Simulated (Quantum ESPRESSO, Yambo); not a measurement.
# Excitons of CaS (Oldhamite): kernels and approximations, part 5 of 5

Aim: the absorption spectrum of CaS (Oldhamite) with electron-hole interaction, and what each part of the kernel does.

Quantum ESPRESSO 7.5 and Yambo 5.3.0; PBE and many-body steps on it, plane waves. Known limits of the many-body steps: not at the basis limit; coarse k mesh; bindings not settled in the k mesh.

So far. Step 23 (k mesh (12×12×12)): The lowest state lies at 4.874 eV, 0.267 eV under the direct gap. Step 24 (Triplet (no exchange term)): The lowest triplet lies at 4.842 eV; without spin-orbit coupling triplets are dark, so no spectrum is read.

The database entry behind the starting cell differs from later determinations by our own check (0.1 to 0.3 % short, probably kX units), so it need not match the best structure at ambient conditions.

### Step 25. Spectrum in a wider window (continued)

Level of this step: Bethe-Salpeter equation on PBE with a scissors shift, plane waves, norm-conserving pseudopotentials (Yambo).

The ε₂ has structure finer than the step of the table below, so its rows give means over 0.25 eV, whole bins alone (the curve runs from 0 to 10 eV). Peaks (eV: height): BSE 4.900: 9.46, 7.300: 8.39; no electron-hole interaction 7.000: 6.54, 7.600: 8.40, 8.300: 8.31, 9.000: 7.02.

Field along x; broadening 0.1 eV; transition window only. Limits: finite bands, cutoff and mesh; exciton not shown settled in the k mesh. The ε₂ by photon energy; means over each step:

```
photon energy (eV)     BSE  no electron-hole interaction
              0.25  0.0238                        0.0172
              0.50  0.0259                        0.0185
              0.75  0.0285                        0.0199
              1.00  0.0314                        0.0216
              1.25  0.0348                        0.0235
              1.50  0.0388                        0.0257
              1.75  0.0436                        0.0282
              2.00  0.0495                        0.0311
              2.25  0.0567                        0.0345
              2.50  0.0658                        0.0386
              2.75  0.0774                        0.0435
              3.00  0.0929                        0.0495
              3.25   0.114                        0.0570
              3.50   0.145                        0.0667
              3.75   0.193                        0.0795
              4.00   0.277                        0.0972
              4.25   0.452                         0.123
              4.50    1.01                         0.167
              4.75    4.49                         0.256
              5.00    7.76                         0.594
              5.25    6.42                          1.56
              5.50    6.18                          2.78
              5.75    6.15                          3.74
              6.00    6.12                          4.30
              6.25    6.40                          4.94
              6.50    5.98                          5.30
              6.75    6.51                          5.61
              7.00    6.50                          6.22
              7.25    7.49                          5.25
              7.50    5.90                          6.48
              7.75    5.71                          7.18
              8.00    5.56                          5.73
              8.25    4.07                          7.71
              8.50    3.97                          6.95
              8.75    3.69                          5.71
              9.00    3.22                          6.51
              9.25    2.42                          6.10
              9.50    1.84                          5.45
              9.75    1.41                          3.97
```

The program warns that the window of bands cuts a degenerate level, which breaks the symmetry of states and spectrum.

### Step 26. The runs together

```
                       run      mesh  transitions  broadening (eV)  direct gap (eV)  lowest state (eV)  binding (eV)  mesh cell's term (eV)  tallest peak (eV)  height
                  excitons     4×4×4          768              0.1            5.141              4.605         0.537                  0.575               6.20    15.9
triplet (no exchange term)     4×4×4          768              0.1            5.141              4.556         0.585                  0.575                  -       -
            k mesh (6×6×6)     6×6×6         2592              0.1            5.141              4.737         0.405                  0.410               5.45    12.2
triplet (no exchange term)     6×6×6         2592              0.1            5.141              4.701         0.440                  0.410                  -       -
            k mesh (8×8×8)     8×8×8         3072              0.1            5.141              4.813         0.329                  0.310               5.30    9.16
triplet (no exchange term)     8×8×8         3072              0.1            5.141              4.781         0.360                  0.310                  -       -
         k mesh (10×10×10)  10×10×10         3000              0.1            5.141              4.855         0.287                  0.249               4.90    7.12
triplet (no exchange term)  10×10×10         3000              0.1            5.141              4.826         0.315                  0.249                  -       -
         k mesh (12×12×12)  12×12×12         5184              0.1            5.141              4.874         0.267                  0.207               4.90    8.03
triplet (no exchange term)  12×12×12         5184              0.1            5.141              4.842         0.299                  0.207                  -       -
spectrum in a wider window  12×12×12        20736              0.1            5.141                  -             -                      -               4.90    9.46
```

### Step 27. Summary of results

| Quantity | Value |
| --- | --- |
| excitons | lowest state 4.605 eV (not settled in the k mesh) |
| triplet (no exchange term) | lowest state 4.556 eV (not settled in the k mesh) |
| k mesh (6×6×6) | lowest state 4.737 eV (not settled in the k mesh) |
| triplet (no exchange term) | lowest state 4.701 eV (not settled in the k mesh) |
| k mesh (8×8×8) | lowest state 4.813 eV (not settled in the k mesh) |
| triplet (no exchange term) | lowest state 4.781 eV (not settled in the k mesh) |
| k mesh (10×10×10) | lowest state 4.855 eV (not settled in the k mesh) |
| triplet (no exchange term) | lowest state 4.826 eV (not settled in the k mesh) |
| k mesh (12×12×12) | lowest state 4.874 eV (not settled in the k mesh) |
| triplet (no exchange term) | lowest state 4.842 eV (not settled in the k mesh) |

In words: On the 4×4×4 mesh the lowest exciton lies at 4.605 eV, 0.537 eV below the direct gap; one cell of the mesh carries a screened Coulomb term of 0.58 eV, so this binding is not shown settled. That state is dark or weak; the first strong one lies at 4.622 eV. Bindings below are those of the lowest state. Between the two densest meshes the binding falls by 0.47 of the fall in the mesh cell's term (the screened Coulomb energy of a charge repeated on the supercell that the mesh stands for). The binding is still 1.3 times that term, so the mesh does not resolve the exciton and no limit can be drawn. Triplet (no exchange term), against «excitons (4×4×4)»: the lowest state moves by −0.048 eV (keys changed: BSENGexx). Triplets are dark. k mesh (6×6×6), against «excitons (4×4×4)»: the lowest state moves by +0.132 eV. Triplet (no exchange term), against «k mesh (6×6×6)»: the lowest state moves by −0.036 eV (keys changed: BSENGexx). Triplets are dark. k mesh (8×8×8), against «k mesh (6×6×6)»: the lowest state moves by +0.076 eV (keys changed: BSEBands, the mesh and the band window). Triplet (no exchange term), against «k mesh (8×8×8)»: the lowest state moves by −0.031 eV (keys changed: BSENGexx). Triplets are dark. k mesh (10×10×10), against «k mesh (8×8×8)»: the lowest state moves by +0.042 eV (keys changed: BSEBands, the mesh and the band window). Triplet (no exchange term), against «k mesh (10×10×10)»: the lowest state moves by −0.029 eV (keys changed: BSENGexx). Triplets are dark. k mesh (12×12×12), against «k mesh (10×10×10)»: the lowest state moves by +0.019 eV. Triplet (no exchange term), against «k mesh (12×12×12)»: the lowest state moves by −0.032 eV (keys changed: BSENGexx). Triplets are dark. A rigid shift treats all transitions alike. In the G0W0 table the openings from the upper filled bands to the empty bands at the same k run from +1.98 to +3.09 eV (median +2.41), where the shift is +1.98 eV, so peaks stand off by such differences. Lines within a few meV of each other can be one level split by numerical noise, or distinct levels. Screening is static and electronic alone, and only transitions inside the band window count. The 4×4×4 mesh is coarse for this cell, which bears on the long-range parts of exchange and screening.

[Paths, hosts, dates, memory and timing lines, banners, echoed tables and standing remarks are left out of the program output.]

[Logs are printed without paths, hosts, clocks, repeated set-up lines and the standing remarks that a program may print on its own settings, such as how far it seeks lower states.]

[Runs of the session that timed out or met a known fault of the program may be left out.]

[Hosts, paths, dates, database ids (printed as entryN), source tags and the programs' standing remarks are cut or masked in the printed files.]
